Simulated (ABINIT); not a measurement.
# Quasiparticle gap of GeS (Pnma) in ABINIT, part 3 of 3

How does a plane-wave GW calculation on GeS (Pnma) run from the first input to the gap?

ABINIT 10.8.3; PBE and many-body steps on it, plane waves. Known limits of the many-body steps: not at the basis limit; no spin-orbit coupling; coarse k mesh.

So far. Step 4 (Empty states on the mesh, 1×4×2 mesh, 286 bands): On this mesh the gap is 1.131 eV. Step 5 (Screening, 1×4×2 mesh, 260 bands, screening to 149.7 eV): Local fields lower ε∞ by 14 %. On a Γ-centred mesh this coarse the value itself is usually too large, while a short band sum pulls it down.

## (6) Self-energy, 1×4×2 mesh, 260 bands, screening to 149.7 eV

The self-energy is evaluated for the states that the input lists, and the levels follow from it, in one-shot runs by the linearised quasiparticle equation.

This step: G0W0 on PBE, plane waves, norm-conserving pseudopotentials.

run.abi

```
acell 3*1.0 Angstrom
rprim 
  10.481000000000 0.000000000000 0.000000000000
  0.000000000000 3.646000000000 0.000000000000
  0.000000000000 0.000000000000 4.299000000000
ntypat 2
znucl 32 16
natom 8
typat 1 1 1 1 2 2 2 2
xred 
  0.122100000000 0.250000000000 0.127700000000
  0.377900000000 0.750000000000 0.627700000000
  0.622100000000 0.250000000000 0.372300000000
  0.877900000000 0.750000000000 0.872300000000
  0.849500000000 0.250000000000 0.502300000000
  0.650500000000 0.750000000000 0.002300000000
  0.349500000000 0.250000000000 0.997700000000
  0.150500000000 0.750000000000 0.497700000000
pp_dirpath "pseudos"
pseudos "Ge.upf, S.upf"
ecut 56
ngkpt 1 4 2
nshiftk 1
shiftk 0 0 0
kptopt 1
chksymbreak 0
istwfk *1
occopt 1
irdwfk 1
optdriver 4
nband 260
gwcalctyp 0
ecutsigx 56
symsigma 1
nkptgw 4
kptgw 
  0.0000000000 0.0000000000 0.0000000000
  0.0000000000 0.5000000000 0.0000000000
  0.0000000000 0.0000000000 0.5000000000
  0.0000000000 0.5000000000 0.5000000000
bdgw 
  55 58
  55 58
  55 58
  55 58
ecuteps 5.5
irdscr 1
ppmodel 1
indata_prefix "in"
outdata_prefix "out"
tmpdata_prefix "tmp"
```

On the command line:

```console
$ OMP_NUM_THREADS=1 mpirun -n 4 abinit run.abi > log
```

Numbers of over 12 decimals in the logs are rounded to 6 here.

What it wrote:

```text
.Version 10.8.3 of ABINIT. v10.8.2 released Aug 2026.

 Symmetries : space group Pn m a (# 62); Bravais oP (primitive ortho.)
[... echo of the input left out ...]
== DATASET  1 ==================================================================
-   mpi_nproc: 4, omp_nthreads: 1 (-1 if OMP is not activated)

--- !DatasetInfo
iteration_state: {dtset: 1, }
dimensions: {natom: 8, nkpt: 6, mband: 260, nsppol: 1, nspinor: 1, nspden: 1, mpw: 22228, }
cutoff_energies: {ecut:  56.0, pawecutdg:  -1.0, }
electrons: {nelect:   1.12000000E+02, charge:   0.00000000E+00, occopt:   1.00000000E+00, tsmear:   1.00000000E-02, }

 SIGMA: Calculation of the GW corrections

 Based on a program developped by R.W. Godby, V. Olevano, G. Onida, and L. Reining.
 Incorporated in ABINIT by V. Olevano, G.-M. Rignanese, and M. Torrent.
.Using double precision arithmetic ; gwpc =  8

[... cell and pseudopotentials left out ...]
--------------------------------------------------------------------------------

 ==== K-mesh for the wavefunctions ====
 Number of points in the irreducible wedge :     6
[... list of points left out ...]
 Together with  8 symmetry operations and time-reversal symmetry
 yields     8 points in the full Brillouin Zone.

 ==== Q-mesh for screening function ====
 Number of points in the irreducible wedge :     6
[... list of points left out ...]
 Together with  8 symmetry operations and time-reversal symmetry
 yields     8 points in the full Brillouin Zone.

 vcoul_init : cutoff-mode = AUXILIARY_FUNCTION
 q-points for optical limit:   1
     1)      0.000010    0.000020    0.000030
 setmesh: FFT mesh size selected  =   144x   50x   60
          total number of points  =       432000

 Number of electrons calculated from density =  112.0000; Expected =  112.0000
 average of density, n =  0.101026
 r_s =    1.3320
 omega_plasma =   30.6601 [eV]

 === KS Band Gaps ===
  >>>> For spin  1
   Minimum direct gap =   1.1306 [eV], located at k-point      :   0.0000  0.0000  0.0000
   Fundamental gap    =   1.1306 [eV], Top of valence bands at :   0.0000  0.0000  0.0000
                                       Bottom of conduction at :   0.0000  0.0000  0.0000
 SIGMA fundamental parameters:
 PLASMON POLE MODEL  1
 number of plane-waves for SigmaX                22179
 number of plane-waves for SigmaC and W            695
 number of plane-waves for wavefunctions         22179
 number of bands                                   260
 number of independent spin polarizations            1
 number of spinorial components                      1
 number of k-points in IBZ                           6
 number of q-points in IBZ                           6
 number of symmetry operations                       8
 number of k-points in BZ                            8
 number of q-points in BZ                            8
 number of frequencies for dSigma/dE                 9
 frequency step for dSigma/dE [eV]                0.25
 number of omega for Sigma on real axis              0
 max omega for Sigma on real axis  [eV]           0.00
 zcut for avoiding poles [eV]                     0.10

 EPSILON^-1 parameters (SCR file):
 dimension of the eps^-1 matrix on file            695
 dimension of the eps^-1 matrix used               695
 number of plane-waves for wavefunctions         22179
 number of bands                                   260
 number of q-points in IBZ                           6
 number of frequencies                               2
 number of real frequencies                          1
 number of imag frequencies                          1

 matrix elements of self-energy operator (all in [eV])

 Perturbative Calculation

--- !SelfEnergy_ee
iteration_state: {dtset: 1, }
kpoint     : [   0.000,    0.000,    0.000, ]
spin       : 1
KS_gap     :    1.131
QP_gap     :    1.685
Delta_QP_KS:    0.555
data: !SigmaeeData |
     Band     E0 <VxcDFT>   SigX SigC(E0)      Z dSigC/dE  Sig(E)    E-E0       E
       55   4.583 -12.827 -15.348   2.001   0.769  -0.300 -13.227  -0.400   4.183
       56   5.423 -13.495 -15.396   1.519   0.773  -0.293 -13.790  -0.295   5.128
       57   6.554 -11.375  -7.229  -3.818   0.792  -0.263 -11.115   0.260   6.814
       58   8.008 -11.113  -6.934  -3.897   0.792  -0.263 -10.889   0.224   8.232

--- !SelfEnergy_ee
iteration_state: {dtset: 1, }
kpoint     : [   0.000,    0.500,    0.000, ]
spin       : 1
KS_gap     :    2.671
QP_gap     :    3.199
Delta_QP_KS:    0.528
data: !SigmaeeData |
     Band     E0 <VxcDFT>   SigX SigC(E0)      Z dSigC/dE  Sig(E)    E-E0       E
       55   4.316 -12.821 -15.020   1.728   0.774  -0.293 -13.185  -0.365   3.951
       56   4.316 -12.821 -15.020   1.728   0.774  -0.293 -13.185  -0.365   3.951
       57   6.987 -10.906  -7.085  -3.615   0.793  -0.261 -10.743   0.163   7.150
       58   6.987 -10.906  -7.085  -3.615   0.793  -0.261 -10.743   0.163   7.150

--- !SelfEnergy_ee
iteration_state: {dtset: 1, }
kpoint     : [   0.000,    0.000,    0.500, ]
spin       : 1
KS_gap     :    1.923
QP_gap     :    2.399
Delta_QP_KS:    0.476
data: !SigmaeeData |
     Band     E0 <VxcDFT>   SigX SigC(E0)      Z dSigC/dE  Sig(E)    E-E0       E
       55   5.241 -13.592 -14.835   0.982   0.779  -0.283 -13.796  -0.203   5.037
       56   5.241 -13.592 -14.835   0.982   0.779  -0.283 -13.796  -0.203   5.037
       57   7.164 -12.123  -8.236  -3.543   0.792  -0.263 -11.851   0.273   7.437
       58   7.164 -12.123  -8.236  -3.543   0.792  -0.263 -11.851   0.273   7.437

--- !SelfEnergy_ee
iteration_state: {dtset: 1, }
kpoint     : [   0.000,    0.500,    0.500, ]
spin       : 1
KS_gap     :    4.532
QP_gap     :    5.300
Delta_QP_KS:    0.768
data: !SigmaeeData |
     Band     E0 <VxcDFT>   SigX SigC(E0)      Z dSigC/dE  Sig(E)    E-E0       E
       55   4.048 -12.618 -15.242   2.063   0.769  -0.300 -13.050  -0.431   3.617
       56   4.048 -12.618 -15.242   2.063   0.769  -0.300 -13.050  -0.431   3.617
       57   8.580 -11.954  -7.382  -4.142   0.784  -0.275 -11.617   0.337   8.918
       58   8.580 -11.954  -7.382  -4.142   0.784  -0.275 -11.617   0.337   8.918

== END DATASET(S) ==============================================================
================================================================================

 -outvars: echo values of variables after computation  --------
           etotal      0.0000000000E+00
            nband         260
             nkpt           6
          spgroup          62
 [... the other variables as echoed above ...]

 Calculation completed.
```

The job ended after 2.2 min (4 MPI ranks of Arm Neoverse V2, shared host; peak memory 4.6 GiB; 8.6 min of CPU time).

This step gave:

```yaml
g0w0_gap_on_the_mesh: 1.686 eV
starting_gap_on_the_mesh: 1.131 eV
k_of_the_valence_top: 0, 0, 0
k_of_the_conduction_bottom: 0, 0, 0
z_at_the_valence_top: 0.773
z_at_the_conduction_bottom: 0.792
least_direct_g0w0_gap_on_the_computed_points: 1.686 eV
```

The gap on the mesh goes from 1.13 eV to 1.69 eV, a correction of +0.56 eV.

Limits: finite bands, cutoff and mesh; no spin-orbit coupling; coarse k mesh. v1 is the top filled band, c1 the lowest empty one. The levels before and after the correction (eV, zero at the valence-band top of each column):

```tsv
	conduction bottom	valence top
Kohn-Sham	1.13	0.00
G0W0	1.69	0.00
```

```tsv
	level	energy (eV)
Kohn-Sham	Γ v2	-0.840
Kohn-Sham	Γ v1	0.000
Kohn-Sham	Γ c1	1.131
Kohn-Sham	Γ c2	2.585
G0W0	Γ v2	-0.945
G0W0	Γ v1	0.000
G0W0	Γ c1	1.686
G0W0	Γ c2	3.104
```

## (7) Where the time went

Times are wall times on 4 MPI ranks of Arm Neoverse V2, shared host, good to a factor of about two.

```tsv
step	time	share	memory (GiB)
ground state	6.3 min	18 %	1
bands along the symmetry lines	5.2 min	15 %	1.4
empty states on the mesh	9.3 min	27 %	1.1
screening	11 min	32 %	6.0
self-energy	2.2 min	6 %	4.6
```

## (8) What came out

```yaml
pbe_gap: 1.13 eV, direct
g0w0_gap_on_the_mesh: 1.69 eV
gw_settings: 1×4×2 mesh, 260 bands, screening to 149.7 eV, Godby-Needs plasmon pole
known_limits: not at the basis limit; no spin-orbit coupling; coarse k mesh
```

G0W0 moves the gap on the mesh from 1.13 eV to 1.69 eV (+0.56 eV), with Z of 0.77 and 0.79 at the edges. Local fields lower the RPA ε∞ on this mesh from 13.76 to 11.87; a Γ-centred mesh this coarse tends to raise both, most where the direct gap is narrow, while a short band sum lowers them. Against experiment, by G0W0@PBE: the direct gap of 1.69 eV lies −0.09 eV from the measured 1.78 eV (exciton, 5 K, 2021); the direct gap of 1.69 eV lies −0.09 eV from the measured 1.778 eV (exciton, 0 K, encapsulated, 2023). An exciton line or allowed optical edge lies below the quasiparticle gap by the binding energy; a forbidden edge can push the onset above it. The calculation has static nuclei and no excitons; a measured gap holds zero-point and thermal motion, which mostly lowers it. Bands and cutoff are finite, so the gap is not at the basis limit. The miss can reach some tenths of an eV and take either sign; the mesh is an error of its own. The 1×4×2 mesh is coarse for this cell, which bears on the long-range parts of exchange and screening. The many-body steps are scalar-relativistic: spin-orbit coupling is not in them.

[Paths, hosts, dates, memory and timing lines, banners, echoed tables and standing remarks are left out of the program output.]

[Logs are printed without paths, hosts, clocks, repeated set-up lines and the standing remarks that a program may print on its own settings, such as how far it seeks lower states.]

[Runs of the session that timed out or met a known fault of the program may be left out.]

[Hosts, paths, dates, database ids (printed as entryN), source tags and the programs' standing remarks are cut or masked in the printed files.]

[G0W0 gaps are taken among the corrected bands and points alone; a level outside them can change the order at an edge.]

[Where the unnamed code stands beside ABINIT at settings called matched, ABINIT's density can come from a denser mesh and the files from another edition; pairs whose starting gaps differed by over 0.03 eV were left out, so agreement reads better than it is.]
